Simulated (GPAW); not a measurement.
# TaSe2 (R3m): the Se K absorption edge, part 2 of 3

How does the Se K edge of TaSe2 (R3m) move when the bonds are compressed or stretched?

GPAW 26.7.0; X-ray absorption from dipole matrix elements to empty bands, plane-wave PAW LDA.

So far. Step 2 (The field without a hole): The mesh shows no gap, so the system is treated as a metal and the core electron is put at the Fermi level (neutral cell).

## Step 4: Spectrum with XCH, Se atom 2

The holes are 6.0 Å apart. In GPAW the data set carries the hole's charge, so charge=0 means a charged cell and charge=-1 a neutral one. The excited electron is kept in the cell, where it fills the lowest empty states and screens the hole. After the field has converged, empty bands are computed with the density fixed and the dipole matrix elements are summed.

The absorber has 3 Ta at 2.61 Å (pyramidal, site symmetry 3m).

Contents of xas.py:

```python
import numpy as np
from ase import Atoms
from ase.parallel import parprint, paropen
from gpaw import GPAW, PW, FermiDirac, Mixer, MixerDif, setup_paths
from gpaw.test import gen
setup_paths.insert(0, '.')
gen('Se', name='fch1s', xcname='LDA', corehole=(1, 0, 1), write_xml=True)
from gpaw.mpi import world
world.barrier()

atoms = Atoms('Ta3Se6',
    cell=[[0, 6.01334807, 0],
     [5.20771219, 3.00667403, 0],
     [-1.73590406, -1.00222468, -6.73926787]],
    scaled_positions=[[0, 0.00006207, 0.00018621],
     [0.33333333, 0.3333954, 0.00018621],
     [0.66666667, 0.66672874, 0.00018621],
     [0, 0.41582894, 0.24748682],
     [0.33333333, 0.74916227, 0.24748682],
     [0.66666667, 0.08249561, 0.24748682],
     [0, 0.25110899, 0.75332697],
     [0.33333333, 0.58444232, 0.75332697],
     [0.66666667, 0.91777566, 0.75332697]],
    pbc=True)
atoms.calc = calc = GPAW(legacy_gpaw=True, mode=PW(430), xc='LDA', setups={3: 'fch1s'},
    kpts={'size': (3, 3, 3), 'gamma': True}, occupations=FermiDirac(0.1),
    charge=-1, mixer=Mixer(0.1, 5, 50), maxiter=150,
    convergence={'density': 0.0001}, txt='scf.txt')
energy = atoms.get_potential_energy() + calc.get_reference_energy()
ef = calc.get_fermi_level()
out = dict(energy=energy, fermi=ef, forces=atoms.get_forces().tolist())
parprint(f'all-electron energy {energy:.4f} eV, Fermi level {ef:.4f} eV')
ev = np.array([[calc.get_eigenvalues(k, s) for k in range(len(calc.get_ibz_k_points()))] for s in range(calc.get_number_of_spins())])
out['homo'], out['lumo'], out['counts'] = ev[ev < ef].max(), ev[ev > ef].min(), sorted(set((ev < ef).sum((0, 2)).tolist()))
out['filled'] = (ev[:, 0] < ef).sum(1).tolist()

from ase.units import Ha
from gpaw.xas import dipole_matrix_elements
nb = int(calc.get_number_of_electrons() / 2) + 143
top, nb = nb, nb + 8 + nb // 12
nscf = calc.fixed_density(kpts={'size': (4, 4, 3), 'gamma': True}, nbands=nb,
    convergence={'bands': top, 'eigenstates': 1e-5}, maxiter=60, txt='nscf.txt')
cell = atoms.cell.array
ops = [cell.T @ U.T @ np.linalg.inv(cell.T) for U in nscf.wfs.kd.symmetry.op_scc]
E = np.arange(-6, 34, 0.1)
fwhm = np.interp(E, [4, 25], [2.33, 3.5])
Y, X, zero, highest = 0, 0, 1e9, 1e9
for spin in range(nscf.get_number_of_spins()):
    wfs = nscf.wfs
    A = dipole_matrix_elements(wfs.setups[3])
    eps = np.zeros((wfs.kd.nibzkpts, nb))
    d = np.zeros((3, A.shape[1], wfs.kd.nibzkpts, nb), complex)
    for kpt in wfs.kpt_u:
        if kpt.s == spin and 3 in kpt.P_ani:
            eps[kpt.k] = kpt.eps_n * Ha
            d[:, :, kpt.k] = (kpt.weight * wfs.nspins / 2) ** 0.5 * np.inner(A, kpt.P_ani[3])
    world.sum(eps)
    world.sum(d)
    T = np.einsum('amkn,bmkn->abkn', d, d.conj()).real
    T = sum(np.einsum('ai,ijkn,bj->abkn', R, T, R) for R in ops) / len(ops)
    empty = eps > ef
    zero, highest = min(zero, eps[empty].min()), min(highest, eps[:, top - 1].min())
    lines = [(eps, T, empty)] if spin == 0 else lines + [(eps, T, empty)]
for eps, T, empty in lines:
    f = np.einsum('aakn->akn', T).reshape(3, -1)
    x = eps.ravel() - zero
    w = np.interp(x, E, fwhm) / 2.35482
    g = np.exp(-0.5 * ((E[:, None] - x) / w) ** 2) / (w * (2 * np.pi) ** 0.5)
    Y = Y + (f * empty.ravel()) @ g.T
    X = X + (f * ~empty.ravel()) @ g.T
out.update(E=E.round(2).tolist(), xas=Y.tolist(), xes=X.tolist(), zero=zero, valid=highest - zero, nk=len(eps), nb=nb)
for i in range(0, len(E), 10):
    parprint(f'{E[i]:7.2f}', *(f'{v:10.3e}' for v in Y[:, i]))
import json
with paropen('out.json', 'w') as f:
    json.dump(out, f)
```

Command:

```
> OMP_NUM_THREADS=1 mpirun -n 2 gpaw python xas.py
```

Numbers of over 12 decimals in the logs are rounded to 6 here.

The log of the run:

```text
Input parameters:
  charge: -1
  convergence: {density: 0.0001}
  kpts: {gamma: True,
         size: (3, 3, 3)}
  maxiter: 150
  mixer: {backend: pulay,
          beta: 0.1,
          method: separate,
          nmaxold: 5,
          weight: 50}
  mode: {ecut: 430.0,
         name: pw}
  occupations: {fixmagmom: False,
                name: fermi-dirac,
                width: 0.1}
  setups: {3: fch1s}

Initialize ...

[... PAW data sets ...]

Reference energy: -1655188.818037  # eV

Spin-paired calculation

[... convergence settings ...]
Symmetries present (total): 1
  [... symmetry matrices ...]

27 k-points: 3 x 3 x 3 Monkhorst-Pack grid
14 k-points in the irreducible part of the Brillouin zone
       k-points in crystal coordinates                weights
   0:     0.00000000    0.00000000    0.00000000          1/27
   1:     0.00000000    0.00000000    0.33333333          2/27
   2:     0.00000000    0.33333333   -0.33333333          2/27
   3:     0.00000000    0.33333333    0.00000000          2/27
   4:     0.00000000    0.33333333    0.33333333          2/27
   5:     0.33333333   -0.33333333   -0.33333333          2/27
   6:     0.33333333   -0.33333333    0.00000000          2/27
   7:     0.33333333   -0.33333333    0.33333333          2/27
   8:     0.33333333    0.00000000   -0.33333333          2/27
   9:     0.33333333    0.00000000    0.00000000          2/27
          ...
  13:     0.33333333    0.33333333    0.33333333          2/27

Wave functions: Plane wave expansion
  Cutoff energy: 430.000 eV
  Number of coefficients (min, max): 4260, 4294
  Pulay-stress correction: 0.000000 eV/Ang^3 (de/decut=0.000000)
  Using FFTW library
  Wavefunction extrapolation:
    Improved wavefunction reuse through dual PAW basis

Occupation numbers: Fermi-Dirac:
  width: 0.1000  # eV

Eigensolver
   Davidson(niter=2)

Densities:
  Coarse grid: 30*30*35 grid
  Fine grid: 60*60*70 grid
  Total Charge: 0.000000

Density mixing:
  Method: separate
  Backend: pulay
  Linear mixing parameter: 0.1
  old densities: 5
  Width of damping distribution: 1.1
  Damping of long wavelength oscillations: 50

[... Hamiltonian set-up ...]
Number of atoms: 9
Number of atomic orbitals: 63
Number of bands in calculation: 50
Number of valence electrons: 76
Bands to converge: occupied

... initialized

Initializing position-dependent things.

Density initialized from atomic densities
Creating initial wave functions:
  50 bands from LCAO basis set

                   Ta
             Ta

       TaSe       Se

            Se
                   Se

             Se
       Se

Atomic positions and initial magnetic moments

Positions:
   0 Ta     0.000000   -0.000000   -0.001255    ( 0.0000,  0.0000,  0.0000)
   1 Ta     1.735904    3.006674   -0.001255    ( 0.0000,  0.0000,  0.0000)
   2 Ta     3.471808    6.013348   -0.001255    ( 0.0000,  0.0000,  0.0000)
   3 Se     1.735904    1.002225   -1.667880    ( 0.0000,  0.0000,  0.0000)
   4 Se     3.471808    4.008899   -1.667880    ( 0.0000,  0.0000,  0.0000)
   5 Se     0.000000    4.008899   -1.667880    ( 0.0000,  0.0000,  0.0000)
   6 Se     0.000000   -0.000000   -5.076872    ( 0.0000,  0.0000,  0.0000)
   7 Se     1.735904    3.006674   -5.076872    ( 0.0000,  0.0000,  0.0000)
   8 Se     3.471808    6.013348   -5.076872    ( 0.0000,  0.0000,  0.0000)

Unit cell:
           periodic     x           y           z      points  spacing
  1. axis:    yes    0.000000    6.013348    0.000000    30     0.1736
  2. axis:    yes    5.207712    3.006674    0.000000    30     0.1681
  3. axis:    yes   -1.735904   -1.002225   -6.739268    35     0.1926

  Lengths:   6.013348   6.013348   7.031042
  Angles:  106.563970  98.195016  60.000000

Effective grid spacing dv^(1/3) = 0.1885

iter:   1   -78.585854
iter:   2   -77.418068   -1.22  -1.19
iter:   3   -76.097997   -0.98  -1.25
iter:   4   -76.045193   -2.22  -1.45
iter:   5   -75.961811   -1.76  -1.54
iter:   6   -75.948752   -2.52  -1.96
iter:   7   -75.933666c  -2.85  -2.28
iter:   8   -75.930797c  -3.47  -2.55
iter:   9   -75.928813c  -3.93  -2.75
iter:  10   -75.928949c  -4.07  -2.89
iter:  11   -75.928703c  -5.20  -3.03
iter:  12   -75.928198c  -4.88  -3.13
iter:  13   -75.928218c  -5.93  -3.72
iter:  14   -75.928262c  -5.95  -3.87
iter:  15   -75.928204c  -6.37  -3.96
iter:  16   -75.928193c  -6.92  -4.05c
iter:  17   -75.928205c  -7.46c -4.16c

Converged after 17 iterations.

Dipole moment: (0.024939, 0.014399, 0.433425) |e|*Ang

Energy contributions relative to reference atoms: (reference = -1655188.818037)

Kinetic:        +62.670800
Potential:      -70.211757
External:        +0.000000
XC:             -67.175951
Entropy (-ST):   -0.190660
Local:           -1.115967
SIC:             +0.000000
--------------------------
Free energy:    -76.023535
Extrapolated:   -75.928205

Showing only first 2 kpts
 Kpt  Band  Eigenvalues  Occupancy
  0    36      6.57685    0.27059
  0    37      6.87024    0.01651
  0    38      6.87594    0.01560
  0    39      8.27931    0.00000

  1    36      6.86769    0.01693
  1    37      6.87781    0.01531
  1    38      7.20663    0.00058
[...]
Fermi level: 6.39136

No gap
No difference between direct/indirect transitions

Forces in eV/Ang:
  0 Ta   -0.44889   -0.25917    0.48526
  1 Ta   -0.01486    0.54272    0.48013
  2 Ta    0.46257   -0.28423    0.48013
  3 Se   -0.00003   -0.00002   -0.36883
  4 Se    0.00155    0.00484    0.40684
  5 Se    0.00497   -0.00108    0.40684
  6 Se   -0.01263   -0.00729   -0.68695
  7 Se   -0.00101    0.01033   -0.60212
  8 Se    0.00844   -0.00604   -0.60212
Scalar-relativistic atomic LDA calculation for Se (Selenium, Z=34)
Core hole in 1s state (1s occupation: 1.0)
600 radial gridpoints.
|------------------------------------------------|
|------------------------------------------------|
[... the atom generator's iteration count ...]

Energy contributions:
-------------------------
Kinetic:    +1992.176532
XC:           -74.936171
Potential:  -3877.301897
-------------------------
Total:      -1960.061536

state      eigenvalue         ekin         rmax
-----------------------------------------------
1s^1.0 :  -473.814066   594.491378        0.029
2s^2.0 :   -62.777713   119.273514        0.162
2p^6.0 :   -56.419235   117.661311        0.128
3s^2.0 :    -8.945456    28.579454        0.490
3p^6.0 :    -6.765340    26.386029        0.482
3d^10.0:    -2.900021    21.587394        0.429
4s^2.0 :    -1.105925     4.504829        1.414
4p^4.0 :    -0.649487     3.202895        1.619
-----------------------------------------------
(units: Bohr and Hartree)

Generating PAW setup
Kinetic energy of the core from tauc = 1992.701229521997
Cutoffs:
rc(s)=1.600
rc(p)=1.900
rc(d)=1.600
rc(vbar)=1.440
rc(comp)=1.600
rc(nct)=1.900

Kinetic energy of the core states: 1970.355293
Charge: 1.0
Core electrons: 27.0
Valence electrons: 6.0
Pseudo-core charge: 0.688517
Shape function alpha=3.906
Pseudo-electron charge 7.123653
state    eigenvalue         norm
--------------------------------
4s(2) :    -1.105925     1.147115
*s    :    -0.105925
4p(4) :    -0.649487     1.035227
*p    :     0.350513
*d    :     0.000000
--------------------------------

Diagonalizing with gridspacing h=0.050

state   all-electron     PAW
-------------------------------
4s:      -1.105925    -1.106630
4p:      -0.649487    -0.650084
*d:                   -0.134651
*f:                   -0.017877
-------------------------------
all-electron energy -1655264.7462 eV, Fermi level 6.3914 eV
[...]
31.00  7.762e-08  7.756e-08  9.125e-08
  32.00  8.038e-08  8.022e-08  9.286e-08
  33.00  8.620e-08  8.618e-08  9.380e-08
```

Run time: 6.2 min. Hardware: 2 MPI ranks of Arm Neoverse V1, shared host; peak memory 0.55 GiB.

The Se K spectrum, Se atom 2, excited-electron core hole (neutral cell) (energy from the lowest empty level; intensity scaled to a mean of 1 over the first 20 eV; polarised curves are means over the symmetry-equivalent atoms):

| E (eV) | isotropic | ε ⊥ c | ε ∥ c |
| --- | --- | --- | --- |
| -2.0 | 0.01 | 0.01 | 0.01 |
| -1.0 | 0.03 | 0.03 | 0.03 |
| 0.0 | 0.12 | 0.13 | 0.10 |
| 1.0 | 0.47 | 0.56 | 0.28 |
| 2.0 | 1.26 | 1.48 | 0.82 |
| 3.0 | 1.69 | 1.84 | 1.39 |
| 4.0 | 1.35 | 1.34 | 1.37 |
| 5.0 | 0.89 | 0.81 | 1.06 |
| 6.0 | 0.71 | 0.58 | 0.96 |
| 7.0 | 0.81 | 0.66 | 1.11 |
| 8.0 | 1.02 | 0.87 | 1.32 |
| 9.0 | 1.15 | 1.08 | 1.30 |
| 10.0 | 1.24 | 1.29 | 1.14 |
| 11.0 | 1.34 | 1.43 | 1.15 |
| 12.0 | 1.33 | 1.38 | 1.24 |
| 13.0 | 1.19 | 1.20 | 1.16 |
| 14.0 | 0.98 | 1.01 | 0.94 |
| 15.0 | 0.83 | 0.86 | 0.76 |
| 16.0 | 0.76 | 0.80 | 0.68 |
| 17.0 | 0.77 | 0.81 | 0.69 |
| 18.0 | 0.80 | 0.83 | 0.75 |
| 19.0 | 0.82 | 0.82 | 0.82 |
| 20.0 | 0.82 | 0.80 | 0.84 |
| 21.0 | 0.83 | 0.81 | 0.87 |
| 22.0 | 0.86 | 0.83 | 0.92 |
| 23.0 | 0.90 | 0.87 | 0.98 |
| 24.0 | 0.95 | 0.92 | 1.01 |
| 25.0 | 0.98 | 0.97 | 1.00 |
| 26.0 | 0.98 | 1.00 | 0.96 |
| 27.0 | 0.96 | 0.99 | 0.91 |
| 28.0 | 0.94 | 0.96 | 0.90 |
| 29.0 | 0.92 | 0.92 | 0.94 |
| 30.0 | 0.92 | 0.89 | 1.00 |
| 31.0 | 0.93 | 0.88 | 1.04 |
| 32.0 | 0.96 | 0.91 | 1.05 |

Main maxima below 30 eV (height): 3.0 eV (1.69), 11.4 eV (1.35) and 25.4 eV (0.99). A K edge sees empty p states; the first features are Se p mixed into the empty d states of the Ta neighbours, and the broad ones above probably into the cations' higher empty bands.

The energy difference (zero at 12670 eV) isn't read as a photon energy: for so heavy an absorber the terms left out (the hole's spin, the functional's error) amount to tens of eV or more.

## Step 5: Supercell without a hole, the energy reference

The cell changes for the next run, so it gets a reference energy of its own.

The cell differs from the one that the last finished run ended in (a 6.013 → 5.953 Å, b 6.013 → 5.953 Å, c 7.031 → 6.960 Å).

Contents of scf.py:

```python
import numpy as np
from ase import Atoms
from ase.parallel import parprint, paropen
from gpaw import GPAW, PW, FermiDirac, Mixer, MixerDif, setup_paths
from gpaw.test import gen
setup_paths.insert(0, '.')
gen('Se', name='nch1s', xcname='LDA', corehole=(1, 0, 0), write_xml=True)
from gpaw.mpi import world
world.barrier()

atoms = Atoms('Ta3Se6',
    cell=[[0, 5.95260302, 0],
     [5.15510544, 2.97630151, 0],
     [-1.71836848, -0.9921005, -6.6711898]],
    scaled_positions=[[0, 0.00006207, 0.00018621],
     [0.33333333, 0.3333954, 0.00018621],
     [0.66666667, 0.66672874, 0.00018621],
     [0, 0.41582894, 0.24748682],
     [0.33333333, 0.74916227, 0.24748682],
     [0.66666667, 0.08249561, 0.24748682],
     [0, 0.25110899, 0.75332697],
     [0.33333333, 0.58444232, 0.75332697],
     [0.66666667, 0.91777566, 0.75332697]],
    pbc=True)
atoms.calc = calc = GPAW(legacy_gpaw=True, mode=PW(430), xc='LDA', setups={3: 'nch1s'},
    kpts={'size': (3, 3, 3), 'gamma': True}, occupations=FermiDirac(0.1),
    charge=0, mixer=Mixer(0.1, 5, 50), maxiter=150,
    convergence={'density': 0.0001}, txt='scf.txt')
energy = atoms.get_potential_energy() + calc.get_reference_energy()
ef = calc.get_fermi_level()
out = dict(energy=energy, fermi=ef, forces=atoms.get_forces().tolist())
parprint(f'all-electron energy {energy:.4f} eV, Fermi level {ef:.4f} eV')
ev = np.array([[calc.get_eigenvalues(k, s) for k in range(len(calc.get_ibz_k_points()))] for s in range(calc.get_number_of_spins())])
out['homo'], out['lumo'], out['counts'] = ev[ev < ef].max(), ev[ev > ef].min(), sorted(set((ev < ef).sum((0, 2)).tolist()))
out['filled'] = (ev[:, 0] < ef).sum(1).tolist()
import json
with paropen('out.json', 'w') as f:
    json.dump(out, f)
```

Command:

```
> OMP_NUM_THREADS=1 mpirun -n 2 gpaw python scf.py
```

The log of the run:

```text
Input parameters:
  convergence: {density: 0.0001}
  kpts: {gamma: True,
         size: (3, 3, 3)}
  maxiter: 150
  mixer: {backend: pulay,
          beta: 0.1,
          method: separate,
          nmaxold: 5,
          weight: 50}
  mode: {ecut: 430.0,
         name: pw}
  occupations: {fixmagmom: False,
                name: fermi-dirac,
                width: 0.1}
  setups: {3: nch1s}

Initialize ...

[...]
4s(2) :    -0.642093     1.095786
*s    :     0.357907
4p(4) :    -0.244602     1.027373
*p    :     0.755398
*d    :     0.000000
--------------------------------

Diagonalizing with gridspacing h=0.050

state   all-electron     PAW
-------------------------------
4s:      -0.642093    -0.642657
4p:      -0.244602    -0.244988
*d:                    0.040490
*f:                    0.073581
-------------------------------
all-electron energy -1667935.1733 eV, Fermi level 6.5207 eV
[key lines of the parts left out:]
Converged after 18 iterations.
Dipole moment: (0.049586, 0.028629, 0.145689) |e|*Ang
Free energy:    -65.285462
Fermi level: 6.52073
```

Wall time 48 s (2 MPI ranks); peak memory 0.26 GiB; 96 s of CPU time.

Reference energy: -1667935.173 eV with the cores included.

## Step 6: Spectrum with XCH, Se atom 2

Shorter bonds are expected to push antibonding states and scattering resonances up, and longer ones down; the cell is scaled to test that.

Changed against the first core-hole run: volume scale from 1 to 0.97.

xas.py: that of step 4 with these lines changed.

```diff
@@ -11,5 +11,5 @@
 atoms = Atoms('Ta3Se6',
-    cell=[[0, 6.01334807, 0],
-     [5.20771219, 3.00667403, 0],
-     [-1.73590406, -1.00222468, -6.73926787]],
+    cell=[[0, 5.95260302, 0],
+     [5.15510544, 2.97630151, 0],
+     [-1.71836848, -0.9921005, -6.6711898]],
     scaled_positions=[[0, 0.00006207, 0.00018621],
@@ -38,3 +38,3 @@
 from gpaw.xas import dipole_matrix_elements
-nb = int(calc.get_number_of_electrons() / 2) + 143
+nb = int(calc.get_number_of_electrons() / 2) + 140
 top, nb = nb, nb + 8 + nb // 12
```

Command:

```
> OMP_NUM_THREADS=1 mpirun -n 2 gpaw python xas.py
```

The log of the run:

```text
Input parameters:
  charge: -1
  convergence: {density: 0.0001}
  kpts: {gamma: True,
         size: (3, 3, 3)}
  maxiter: 150
  mixer: {backend: pulay,
          beta: 0.1,
          method: separate,
          nmaxold: 5,
          weight: 50}
  mode: {ecut: 430.0,
         name: pw}
  occupations: {fixmagmom: False,
                name: fermi-dirac,
                width: 0.1}
  setups: {3: fch1s}

Initialize ...

[...]
*p    :     0.350513
*d    :     0.000000
--------------------------------

Diagonalizing with gridspacing h=0.050

state   all-electron     PAW
-------------------------------
4s:      -1.105925    -1.106630
4p:      -0.649487    -0.650084
*d:                   -0.134651
*f:                   -0.017877
-------------------------------
all-electron energy -1655264.9128 eV, Fermi level 6.7293 eV
[...]
32.00  7.715e-08  7.701e-08  9.057e-08
  33.00  8.093e-08  8.078e-08  9.203e-08
[key lines of the parts left out:]
Converged after 18 iterations.
Dipole moment: (0.023843, 0.013766, 0.420692) |e|*Ang
Free energy:    -76.187107
Fermi level: 6.72927
```

It took 6.1 min on 2 MPI ranks; peak memory 0.53 GiB.

| E (eV) | first run | this run |
| --- | --- | --- |
| -2.0 | 0.01 | 0.01 |
| -1.0 | 0.03 | 0.03 |
| 0.0 | 0.12 | 0.11 |
| 1.0 | 0.47 | 0.41 |
| 2.0 | 1.26 | 1.16 |
| 3.0 | 1.69 | 1.67 |
| 4.0 | 1.35 | 1.39 |
| 5.0 | 0.89 | 0.93 |
| 6.0 | 0.71 | 0.71 |
| 7.0 | 0.81 | 0.79 |
| 8.0 | 1.02 | 1.00 |
| 9.0 | 1.15 | 1.14 |
| 10.0 | 1.24 | 1.21 |
| 11.0 | 1.34 | 1.31 |
| 12.0 | 1.33 | 1.34 |
| 13.0 | 1.19 | 1.23 |
| 14.0 | 0.98 | 1.04 |
| 15.0 | 0.83 | 0.87 |
| 16.0 | 0.76 | 0.79 |
| 17.0 | 0.77 | 0.78 |
| 18.0 | 0.80 | 0.81 |
| 19.0 | 0.82 | 0.83 |
| 20.0 | 0.82 | 0.82 |
| 21.0 | 0.83 | 0.82 |
| 22.0 | 0.86 | 0.84 |
| 23.0 | 0.90 | 0.87 |
| 24.0 | 0.95 | 0.92 |
| 25.0 | 0.98 | 0.96 |
| 26.0 | 0.98 | 0.98 |
| 27.0 | 0.96 | 0.97 |
| 28.0 | 0.94 | 0.95 |
| 29.0 | 0.92 | 0.93 |
| 30.0 | 0.92 | 0.92 |
| 31.0 | 0.93 | 0.91 |
| 32.0 | 0.96 | 0.92 |

Against the first run the r.m.s. difference is 3 %. The highest intensity below 24 eV stays at 3.0 eV.

The photon energy of the zero moves by -0.00 eV.

## Step 7: Reference energy of the supercell

The cell changes for the next run, so it gets a reference energy of its own.

The cell differs from the one that the last finished run ended in (a 5.953 → 6.131 Å, b 5.953 → 6.131 Å, c 6.960 → 7.169 Å).

scf.py: that of step 5 with these lines changed.

```diff
@@ -11,5 +11,5 @@
 atoms = Atoms('Ta3Se6',
-    cell=[[0, 5.95260302, 0],
-     [5.15510544, 2.97630151, 0],
-     [-1.71836848, -0.9921005, -6.6711898]],
+    cell=[[0, 6.13128679, 0],
+     [5.30985012, 3.0656434, 0],
+     [-1.76995004, -1.02188113, -6.87144393]],
     scaled_positions=[[0, 0.00006207, 0.00018621],
```

Command:

```
> OMP_NUM_THREADS=1 mpirun -n 2 gpaw python scf.py
```

The log of the run:

```text
Input parameters:
  convergence: {density: 0.0001}
  kpts: {gamma: True,
         size: (3, 3, 3)}
  maxiter: 150
  mixer: {backend: pulay,
          beta: 0.1,
          method: separate,
          nmaxold: 5,
          weight: 50}
  mode: {ecut: 430.0,
         name: pw}
  occupations: {fixmagmom: False,
                name: fermi-dirac,
                width: 0.1}
  setups: {3: nch1s}

Initialize ...

[...]
4s(2) :    -0.642093     1.095786
*s    :     0.357907
4p(4) :    -0.244602     1.027373
*p    :     0.755398
*d    :     0.000000
--------------------------------

Diagonalizing with gridspacing h=0.050

state   all-electron     PAW
-------------------------------
4s:      -0.642093    -0.642657
4p:      -0.244602    -0.244988
*d:                    0.040490
*f:                    0.073581
-------------------------------
all-electron energy -1667934.3776 eV, Fermi level 5.5659 eV
[key lines of the parts left out:]
Converged after 16 iterations.
Dipole moment: (0.053435, 0.030849, 0.154978) |e|*Ang
Free energy:    -64.496950
Fermi level: 5.56594
```

Run time: 45 s. Hardware: 2 MPI ranks; peak memory 0.26 GiB; 91 s of CPU time.

Reference energy: -1667934.378 eV with the cores included.

[end of part 2 of 3]

[Banner, clock and machine lines of the logs are left out without a mark of their own.]

[Logs are printed without paths, hosts, clocks, repeated set-up lines and the standing remarks that a program may print on its own settings, such as how far it seeks lower states.]

[Hosts, paths, dates, database ids (printed as entryN), source tags and the programs' standing remarks are cut or masked in the printed files.]

[Lists of maxima count a maximum above −3 eV only where it reaches 4 % of the highest in the window and stands out from its surroundings by 2 % of it (1.5 % where it reaches 55 %); shoulders and weaker maxima are passed over, and of the rest the first, up to two pre-edge ones and the few strongest are named.]
